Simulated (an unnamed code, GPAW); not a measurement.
## Optical response of a layer of VO2 (model structure)

Aim: how much light one layer of VO2 (model structure) absorbs, and at which energies. The structure is a model built here, which may or may not match a known phase. The cell is first relaxed with the unnamed code.

Method: DFT, PBE, plane-wave PAW (GPAW data sets), scalar-relativistic, RPA, optical limit, in GPAW 26.7.0.

### Step 1. Starting point

The cell holds 3 atoms: 1 V and 2 O. Cell: a = 2.637 Å, b = 2.637 Å, c = 28.382 Å, α = 90.0°, β = 90.0°, γ = 120.0°. All S replaced by O in a single layer of VS2. Vacuum lies along c. The height across the vacuum is the one that the program set for its solve, not the one typed.

### Step 2. Relaxation

Spectra hang on bond lengths, so the cell is first brought to its minimum.

This step: DFT, PBE, plane-wave PAW, default files, scalar-relativistic, relaxation (unnamed code).

input.yaml reads:

```yaml
crystal:
  lattice:
    - [2.6373498076, -2.9e-09, 0.0]
    - [-1.3186749013, 2.2840119335, 0.0]
    - [0.0, 0.0, 18.84047793]
  atoms:
    - { symbol: V, position: [0.3333333333, 0.6666666667, 0.5], spin: 2.0 }
    - { symbol: O, position: [0.0, 0.0, 0.56080425] }
    - { symbol: O, position: [0.6666666667, 0.3333333333, 0.43919575] }
  periodic: [true, true, false]
magnetization:
  spin_polarized: true
kpoints:
  mp_grid: { grid: [10, 10, 1] }
scf:
  occupations: { method: fermi_dirac, width: 0.05 }
hamiltonian:
  xc: pbe
output:
  forces: true
  stress: true
relax:
  f_tol: 0.02
  max_steps: 50
  cell: {}
```

Started as:

```console
$ dft run input.yaml --threads 1 --pin off --max-ram 4096MiB --backend cpu --events-out ev --progress --plain --runs-dir out
```

Numbers of over 12 decimals in the logs are rounded to 6 here.

The log of the run:

```text
Warning: crystal.periodic: the lattice vector that does not repeat stood 0.000° off the slab's normal, 18.840 Å along it as the deck builds it. The run solves the slab on a vector along the normal, 28.382 Å long, with every atom where it was (on the deck's vector they left 16.55 Å outside them, and the widest stretch free of ions among them is 1.15 Å). A fractional position that the run reports is one of the run's ce [...]
crystal.periodic: the lattice vector that does not repeat stood 0.000° off the slab's normal, 18.840 Å along it as the deck builds it. The run solves the slab on a vector along the normal, 28.382 Å long, with every atom where it was (on the deck's vector they left 16.55 Å outside them, and the widest stretch free of ions among them is 1.15 Å). A fractional position that the run reports is one of the run's cell, which [...]
Engine: dft, aarch64-unknown-linux-gnu
Pseudopotentials: kind: paw
Pseudopotential: V, paw, valence charge 13, recommended cutoff 420 eV (normal), V.paw
Pseudopotential: O, paw, valence charge 6, recommended cutoff 420 eV (normal), O.paw
Functional definition: PBE
  parameter kappa = 0.804
  parameter beta = 0.066725
  exchange = pbe_x(kappa = kappa, mu = beta*pi^2/3)
  correlation = pbe_c(beta = beta)
Crystal: 3 atoms, lattice volume = 170.968 Å³
Basis set: ecut = 420 eV, 3425 PW (Γ), exchange–correlation on 36×36×384 points (8 copies of the dense FFT grid, shifted against one another)
Bands: 18, of which v1, the nominal top of the filled ones, is band 13 counted from 1 (12 counted from 0)
Symmetry: 12 space group operations
Space group: P-3m1 (ITA 164), of the structure as read, at distance tolerance 5.6e-5 Å
Magnetic group: BNS 164.85 (UNI 1315), of the structure as read, at distance tolerance 5.6e-5 Å
k-points: 14 of 100
Non-local potential: V, projectors of the file, l = 0: 3, l = 1: 2, l = 2: 3, l = 3: 1
Non-local potential: O, projectors of the file, l = 0: 2, l = 1: 2, l = 2: 1
PAW form: soft (Blöchl's): semilocal exchange-correlation on the pseudo side does not see the compensation charge
PAW one-centre angular grid: V, 590 points (default); XC on 64 Gauss nodes
PAW one-centre angular grid: O, 110 points (default); XC on 64 Gauss nodes
Initial density: superposition of atomic densities (neutral atoms: chi_scale 0, normalization atom)
Starting moments: Σ|m| = 2 μB on 1 of 3 sites
Initial wavefunctions: pseudopotential atomic-orbital guess
Functional: x = pbe(κ = 0.804, μ = 0.219515), c = pbe(β = 0.066725)
SCF iter   1: F=—  HF=-4052.068858 eV  |F-HF|=—  |Δ(HF+E_count)|=         —  Δρ=5.86e-2 (↑5.86e-2 ↓3.98e-2)  dr2=1.46e1  dr2_m=6.72e-1  M=1.000 μB ∫|m|=1.145 μB  β_m=0.30  ethr=3.10e-3  ⟨swp⟩=13.9  Hψ=4609  notcnv=0
Mixer restart at iter 1: flushing history
preconditioner: auto → LDOS  [metal: Δε(μ)=0.078 eV  Ē_g=13.983 eV  σ=0.050 eV  W_gap=0.36  n_scr=16 (ndim 8)  ℏωp=11.7 eV  f_vac=0.799  D(μ)=1.08/eV (n_scr^D=8)]
spin=Collinear: LDOS preconditioning applied to the charge; magnetization (m = ρ↑ − ρ↓) channel mixes plain (no charge-response kernel on spin).
SCF iter   2: F=—  HF=-4049.308418 eV  |F-HF|=—  |Δ(HF+E_count)|=    2.76e0  Δρ=3.46e-2 (↑3.46e-2 ↓2.14e-2)  dr2=4.92e0  dr2_m=2.90e-1  M=1.000 μB ∫|m|=1.154 μB  β_m=0.49  ethr=3.10e-3  ⟨swp⟩=4.5  Hψ=1597  notcnv=0  defer=17
SCF iter   3: F=—  HF=-4048.139955 eV  |F-HF|=—  |Δ(HF+E_count)|=    1.17e0  Δρ=7.20e-3 (↑5.46e-3 ↓7.20e-3)  dr2=4.18e-2  dr2_m=3.19e-2  M=0.900 μB ∫|m|=1.049 μB  β_m=0.61  ethr=3.10e-3  ⟨swp⟩=4.4  Hψ=1574  notcnv=0  defer=15
SCF iter   4: F=—  HF=-4048.373922 eV  |F-HF|=—  |Δ(HF+E_count)|=         —  Δρ=1.56e-2 (↑1.56e-2 ↓1.30e-2)  dr2=1.82e-2  dr2_m=3.19e-1  M=0.368 μB ∫|m|=0.447 μB  β_m=0.61  ethr=1.67e-4  ⟨swp⟩=4.0  Hψ=1601  notcnv=0  defer=10
SCF iter   5: F=—  HF=-4048.341252 eV  |F-HF|=—  |Δ(HF+E_count)|=   3.27e-2  Δρ=6.93e-3 (↑6.64e-3 ↓6.93e-3)  dr2=2.55e-3  dr2_m=7.16e-2  M=0.283 μB ∫|m|=0.334 μB  β_m=0.80  ethr=7.27e-5  ⟨swp⟩=4.0  Hψ=1121  notcnv=0  defer=10
SCF iter   6: F=—  HF=-4048.338412 eV  |F-HF|=—  |Δ(HF+E_count)|=   2.84e-3  Δρ=2.28e-3 (↑1.18e-3 ↓2.28e-3)  dr2=2.38e-3  dr2_m=4.55e-3  M=0.162 μB ∫|m|=0.178 μB  β_m=0.77  ethr=1.02e-5  ⟨swp⟩=3.8  Hψ=1432  notcnv=0  defer=10
SCF iter   7: F=—  HF=-4048.338374 eV  |F-HF|=—  |Δ(HF+E_count)|=   3.84e-5  Δρ=8.66e-4 (↑8.66e-4 ↓8.63e-4)  dr2=2.38e-5  dr2_m=1.16e-3  M=0.109 μB ∫|m|=0.117 μB  β_m=0.88  ethr=9.52e-6  ⟨swp⟩=3.1  Hψ=1203  notcnv=0  defer=10
SCF iter   8: F=—  HF=-4048.338636 eV  |F-HF|=—  |Δ(HF+E_count)|=   2.62e-4  Δρ=4.25e-4 (↑3.57e-4 ↓4.25e-4)  dr2=8.01e-6  dr2_m=2.38e-4  M=0.062 μB ∫|m|=0.064 μB  β_m=0.94  ethr=9.54e-8  ⟨swp⟩=4.8  Hψ=1556  notcnv=0  defer=12
SCF iter   9: F=—  HF=-4048.338718 eV  |F-HF|=—  |Δ(HF+E_count)|=   8.21e-5  Δρ=8.90e-5 (↑8.90e-5 ↓8.79e-5)  dr2=1.83e-6  dr2_m=1.16e-5  M=0.015 μB ∫|m|=0.015 μB  β_m=0.97  ethr=3.21e-8  ⟨swp⟩=4.6  Hψ=1363  notcnv=0  defer=12
SCF iter  10: F=—  HF=-4048.338718 eV  |F-HF|=—  |Δ(HF+E_count)|=   3.17e-7  Δρ=1.99e-5 (↑1.99e-5 ↓1.72e-5)  dr2=4.54e-7  dr2_m=4.18e-7  M=-0.002 μB ∫|m|=0.003 μB  β_m=0.99  ethr=7.31e-9  ⟨swp⟩=4.4  Hψ=1323  notcnv=0  defer=12
SCF iter  11: F=—  HF=-4048.338718 eV  |F-HF|=—  |Δ(HF+E_count)|=   4.13e-7  Δρ=4.15e-6 (↑3.88e-6 ↓4.15e-6)  dr2=1.03e-8  dr2_m=2.34e-8  M=-0.000 μB ∫|m|=0.001 μB  β_m=0.99  ethr=1.81e-9  ⟨swp⟩=3.2  Hψ=1122  notcnv=0  defer=12
SCF iter  12: F=—  HF=-4048.338718 eV  |F-HF|=—  |Δ(HF+E_count)|=   7.75e-8  Δρ=9.64e-7 (↑9.64e-7 ↓5.38e-7)  dr2=1.83e-9  dr2_m=2.81e-10  M=-0.000 μB ∫|m|=0.000 μB  β_m=0.93  ethr=4.11e-11  ⟨swp⟩=4.3  Hψ=1341  notcnv=0  defer=12
SCF iter  13: F=—  HF=-4048.338718 eV  |F-HF|=—  |Δ(HF+E_count)|=   6.55e-9  Δρ=2.63e-7 (↑2.63e-7 ↓2.31e-7)  dr2=1.05e-10  dr2_m=6.52e-11  M=0.000 μB ∫|m|=0.000 μB  β_m=0.89  ethr=7.31e-12  ⟨swp⟩=3.8  Hψ=1229  notcnv=0  defer=12
SCF iter  14: F=-4048.338718 eV  HF=-4048.338718 eV  |F-HF|=1.13e-10  |Δ(HF+E_count)|=  3.28e-10  Δρ=3.67e-8 (↑3.67e-8 ↓2.88e-8)  dr2=8.75e-13  dr2_m=1.37e-12  M=0.000 μB ∫|m|=0.000 μB  ethr=1.00e-12  ⟨swp⟩=1.5  Hψ=1648  notcnv=0
WARN: the starting moments were not kept: the SCF closed with an absolute magnetisation of 1.2e-5 μB, where they sum to 2 μB in size (1 site). That is at most 0.1 of that sum. Measured as dr2_m measures the in/out step, that magnetisation stands 1.1e-10 eV from none, at or under the dr2_threshold of 1.0e-7 eV: it is no larger than a step whose dr2_m would equal this threshold. The system may hold no moment; this SCF  [...]
SCF 1 converged in 14 iterations: F = -4048.338718 eV  dr2 = 8.75e-13
[...]
SCF iter   6: F=—  HF=-4048.845267 eV  |F-HF|=—  |Δ(HF+E_count)|=   8.02e-6  Δρ=3.20e-5 (↑2.27e-5 ↓3.20e-5)  dr2=2.86e-6  dr2_m=5.03e-7  M=-1.000 μB ∫|m|=1.086 μB  β_m=0.85  ethr=2.72e-7  ⟨swp⟩=3.2  Hψ=1132  notcnv=0
SCF iter   7: F=—  HF=-4048.845273 eV  |F-HF|=—  |Δ(HF+E_count)|=   5.54e-6  Δρ=1.12e-5 (↑6.97e-6 ↓1.12e-5)  dr2=4.28e-7  dr2_m=2.26e-8  M=-1.000 μB ∫|m|=1.087 μB  β_m=0.83  ethr=1.14e-8  ⟨swp⟩=3.6  Hψ=1133  notcnv=0
SCF iter   8: F=-4048.845274 eV  HF=-4048.845274 eV  |F-HF|=7.13e-8  |Δ(HF+E_count)|=   9.51e-7  Δρ=2.49e-6 (↑2.49e-6 ↓2.25e-6)  dr2=1.25e-8  dr2_m=4.95e-9  M=-1.000 μB ∫|m|=1.087 μB  ethr=1.20e-9  ⟨swp⟩=6.2  Hψ=1946  notcnv=0
SCF 3 converged in 8 iterations: F = -4048.845274 eV  dr2 = 1.25e-8
relax step   3: F+E_penalty+E_count = -4048.84527372 eV  Δ(F+E_penalty+E_count) = -9.207e-2 eV  max|allowed force component| = 9.787e-2 eV/Å  Δτ_max = 0.0756 Å  P = -1.006 N/m  Ω = 202.419 Å³  energy of the carried Pulay correction = -2.750e-2 eV  fix = [c, alpha, beta]  reactions: c -0.000 N/m  (8 SCF iters, dr2 threshold 3.00e-7 eV, accepted)
[...]
relax step   4: F+E_penalty+E_count = -4048.85128172 eV  Δ(F+E_penalty+E_count) = -6.008e-3 eV  max|allowed force component| = 6.561e-3 eV/Å  Δτ_max = 0.0134 Å  P = -0.037 N/m  Ω = 200.084 Å³  energy of the carried Pulay correction = -2.562e-2 eV  fix = [c, alpha, beta]  reactions: c -0.000 N/m  (6 SCF iters, dr2 threshold 3.00e-7 eV, accepted)
[...]
relax step   5: F+E_penalty+E_count = -4048.92677410 eV  Δ(F+E_penalty+E_count) = -7.549e-2 eV  max|allowed force component| = 1.556e-2 eV/Å  Δτ_max = 0.0000 Å  P = +1.906 N/m  Ω = 200.084 Å³  fix = [c, alpha, beta]  reactions: c +0.000 N/m  stress off target by 1.91e0 N/m on what of the cell is left free  SCF on the basis re-selected at this cell (its energy is not comparable with the rows above)  (9 SCF iters)
[...]
relax step   6: F+E_penalty+E_count = -4048.92772980 eV  Δ(F+E_penalty+E_count) = -9.557e-4 eV  max|allowed force component| = 2.665e-1 eV/Å  Δτ_max = 0.0005 Å  P = -0.885 N/m  Ω = 204.361 Å³  energy of the carried Pulay correction = -3.729e-3 eV  fix = [c, alpha, beta]  reactions: c -0.000 N/m  (8 SCF iters, dr2 threshold 3.00e-7 eV, accepted)
[...]
relax step   7: F+E_penalty+E_count = -4048.93165248 eV  Δ(F+E_penalty+E_count) = -3.923e-3 eV  max|allowed force component| = 1.078e-2 eV/Å  Δτ_max = 0.0137 Å  P = -0.007 N/m  Ω = 204.294 Å³  energy of the carried Pulay correction = -3.665e-3 eV  fix = [c, alpha, beta]  reactions: c -0.000 N/m  (6 SCF iters, dr2 threshold 3.00e-7 eV, accepted)
iter 1 solved again at ethr=6.44e-8 eV; its pass at ethr=3.10e-3 eV (dr2=1.61e-5 eV) is discarded
SCF iter   1: F=—  HF=-4048.934539 eV  |F-HF|=—  |Δ(HF+E_count)|=         —  Δρ=5.04e-5 (↑4.99e-5 ↓5.04e-5)  dr2=2.19e-6  dr2_m=1.73e-8  M=-1.000 μB ∫|m|=1.094 μB  β_m=0.65  ethr=6.44e-8  ⟨swp⟩=6.6  Hψ=6566  notcnv=0
preconditioner: auto → LDOS  [metal: Δε(μ)=0.106 eV  Ē_g=10.993 eV  σ=0.050 eV  W_gap=0.49  n_scr=14 (ndim 8)  ℏωp=10.7 eV  f_vac=0.823  D(μ)=1.84/eV (n_scr^D=10)]
spin=Collinear: LDOS preconditioning applied to the charge; magnetization (m = ρ↑ − ρ↓) channel mixes plain (no charge-response kernel on spin).
SCF iter   2: F=—  HF=-4048.935228 eV  |F-HF|=—  |Δ(HF+E_count)|=   6.89e-4  Δρ=1.73e-5 (↑1.70e-5 ↓1.73e-5)  dr2=4.53e-7  dr2_m=3.02e-9  M=-1.000 μB ∫|m|=1.094 μB  β_m=0.55  ethr=8.78e-9  ⟨swp⟩=3.0  Hψ=1017  notcnv=0
SCF iter   3: F=—  HF=-4048.935364 eV  |F-HF|=—  |Δ(HF+E_count)|=   1.36e-4  Δρ=6.28e-6 (↑6.18e-6 ↓6.28e-6)  dr2=6.40e-8  dr2_m=5.82e-10  M=-1.000 μB ∫|m|=1.094 μB  β_m=0.68  ethr=1.81e-9  ⟨swp⟩=3.0  Hψ=956  notcnv=0
SCF iter   4: F=—  HF=-4048.935405 eV  |F-HF|=—  |Δ(HF+E_count)|=   4.05e-5  Δρ=6.45e-7 (↑6.42e-7 ↓6.45e-7)  dr2=1.15e-9  dr2_m=1.02e-10  M=-1.000 μB ∫|m|=1.094 μB  β_m=0.78  ethr=2.56e-10  ⟨swp⟩=3.6  Hψ=1122  notcnv=0
SCF iter   5: F=—  HF=-4048.935399 eV  |F-HF|=—  |Δ(HF+E_count)|=   5.39e-6  Δρ=2.59e-7 (↑1.28e-7 ↓2.59e-7)  dr2=1.98e-10  dr2_m=2.34e-11  M=-1.000 μB ∫|m|=1.094 μB  β_m=0.72  ethr=4.61e-12  ⟨swp⟩=4.2  Hψ=1275  notcnv=0
SCF iter   6: F=—  HF=-4048.935399 eV  |F-HF|=—  |Δ(HF+E_count)|=   1.44e-8  Δρ=1.11e-7 (↑4.47e-8 ↓1.11e-7)  dr2=9.47e-12  dr2_m=8.24e-12  M=-1.000 μB ∫|m|=1.094 μB  β_m=0.86  ethr=1.00e-12  ⟨swp⟩=3.2  Hψ=1022  notcnv=0
SCF iter   7: F=-4048.935399 eV  HF=-4048.935399 eV  |F-HF|=1.90e-10  |Δ(HF+E_count)|=  4.17e-10  Δρ=3.99e-8 (↑1.37e-8 ↓3.99e-8)  dr2=2.82e-12  dr2_m=8.70e-13  M=-1.000 μB ∫|m|=1.094 μB  ethr=1.00e-12  ⟨swp⟩=7.7  Hψ=3030  notcnv=0
SCF 8 converged in 7 iterations: F = -4048.935399 eV  dr2 = 2.82e-12
relax step   8: F+E_penalty+E_count = -4048.93539925 eV  Δ(F+E_penalty+E_count) = -3.747e-3 eV  max|allowed force component| = 1.065e-2 eV/Å  Δτ_max = 0.0000 Å  P = +0.024 N/m  Ω = 204.294 Å³  fix = [c, alpha, beta]  reactions: c +0.000 N/m  stress off target by 2.44e-2 N/m on what of the cell is left free  SCF on the basis re-selected at this cell (its energy is not comparable with the rows above)  (7 SCF iters)
basis re-selected at this cell: Δ(F+E_penalty+E_count) = -3.747e-3 eV, ΔP = +0.032 N/m vs the last step (what re-selecting the basis moved, of the pressure what is left beyond the Pulay correction that the steps carried, after the strain that the cell walked since its last selection, with what the two solves' SCF thresholds leave and, on support functions, any second-order correction that the steps lacked; it is no m [...]
SCF converged after 7 iterations
Magnetization: -1.0000 μB (12.0000 up, 13.0000 down)
Absolute magnetization: 1.0948 μB (∫|ρ↑−ρ↓|, with the PAW one-centre terms)
Spin contamination: 0.0120 ħ² per cell (⟨S²⟩ above its minimum at these occupations)
Per-site moments (μB) at R_I (Å): [(-0.786570, 0.800413), (0.012938, 0.800413), (0.012938, 0.800413)]
Free energy (F): -4048.935399 eV
Harris-Foulkes:  -4048.935399 eV  (|F-HF|=1.90e-10)
Internal energy: -4048.920197 eV  (E = F + TS)
E sigma→0 (E₀):  -4048.927798 eV
Entropy (-TS):   -0.015202 eV (-5.067 meV/atom)
Fermi energy:    -6.528709 eV
--- Per-component energies (eV) ---
  E_band       = -660.004994
  E_kinetic    = 684.258667
  E_local      = -49998.324429  (includes V_loc(G=0)·N_el)
  E_nonlocal   = 46.122267
  E_hartree    = 24612.411156
  E_xc         = -277.629418
  E_vxc        = -353.123354  (∫ρ·V_xc dr)
  E_paw        = -1425.559177  (= ΣΔE_a)
  E_vpaw       = -263.765847  (= ΣTr[D̂ρ^β])
  E_aug_tail   = 0.005199  (compensation charges beyond the density's cutoff)
  E_ewald      = 22309.795539
  E_smearing   = -0.015202  (= −TS)
  E_closure    = -0.000000  (closes the sum)
  Σ components = -4048.935399   (vs F -4048.935399, Δ=0.00e0)
--- Forces (eV/Å), atoms counted from 1 ---
  atom   1  V      0.00000000     0.00000000     0.00000000
  atom   2  O      0.00000000     0.00000000    -0.01065267
  atom   3  O     -0.00000000    -0.00000000     0.01065267
  max |Σ_I F_I| component: 1.85e-17 eV/Å
--- 2D stress c σ (N/m, compression-positive) ---
        0.024432      -0.000000      -0.000000
       -0.000000       0.024432       0.000000
       -0.000000       0.000000       0.000000
  P = ½ c Tr σ = 0.0244 N/m
--- Relaxed structure (6 steps of the walk, 6 accepted, 2 SCFs on fresh bases) ---
  F+E_penalty+E_count = -4048.93539925 eV   max|allowed force component| = 1.065e-2 eV/Å   (the final SCF, on the basis selected at the relaxed cell)
  cell:  # Å, volume = 204.2941 Å³
    - [2.882960, -3.1628288537800044e-9, 0]
    - [-1.441480, 2.496717, 0]
    - [0, 0, 28.382325]
  atoms:
    - { symbol: V, position: [0.333333, 0.666667, 0.331905] }
    - { symbol: O, position: [-4.160848408618184e-18, -2.080424204309091e-18, 0.367044] }
    - { symbol: O, position: [0.666667, 0.333333, 0.296766] }
```

Elapsed: 87 s, on 1 thread of Arm Neoverse N1, shared host; peak memory 0.47 GiB.

With the open boundary the program solves in a cell lengthened to 28.4 Å along the normal; volumes below are of that cell.

Relaxation path:

| step | energy less that of the first step (eV) | largest force component (eV/Å) | volume (Å³) |
| --- | --- | --- | --- |
| 1 | 0.0000 | 0.3665 | 170.97 |
| 2 | -0.4145 | 0.3034 | 187.32 |
| 3 | -0.5066 | 0.0979 | 202.42 |
| 4 | -0.5126 | 0.0066 | 200.08 |
| 5* | -0.5881 | 0.0156 | 200.08 |
| 6 | -0.5890 | 0.2665 | 204.36 |
| 7 | -0.5929 | 0.0108 | 204.29 |
| 8* | -0.5967 | 0.0107 | 204.29 |

Relaxation steps marked * repeat the geometry before them on a plane-wave basis chosen anew for their cell, so energy and pressure can jump there.

The run keeps the 12 symmetry operations that it works with, so distortions that break them were not tested.

| cell as run | before | after | change |
| --- | --- | --- | --- |
| a (Å) | 2.637 | 2.883 | +9.3 % |
| b (Å) | 2.637 | 2.883 | +9.3 % |

The atoms that moved most (Å, along periodic axes as changes of fractional coordinates times the final cell, across vacuum about the mean position):

| atom | dx | dy | dz | length |
| --- | --- | --- | --- | --- |
| O3 | 0.000 | 0.000 | 0.148 | 0.148 |
| O2 | 0.000 | 0.000 | -0.148 | 0.148 |

The relaxed structure:

```xyz
3
Lattice="2.8830 0.0000 0.0000 -1.4415 2.4967 0.0000 0.0000 0.0000 28.3823" Properties=species:S:1:pos:R:3
V     0.0000    1.6645    9.4202
O     0.0000    0.0000   10.4176
O     1.4415    0.8322    8.4229
```

The relaxation ends with a largest force component of 0.011 eV/Å.

[end of part 1 of 2]

[Machine, clock and banner lines and Python warnings are left out of the logs.]

[Logs are printed without paths, hosts, clocks, repeated set-up lines and the standing remarks that a program may print on its own settings, such as how far it seeks lower states.]

[Hosts, paths, dates, database ids (printed as entryN), source tags and the programs' standing remarks are cut or masked in the printed files.]
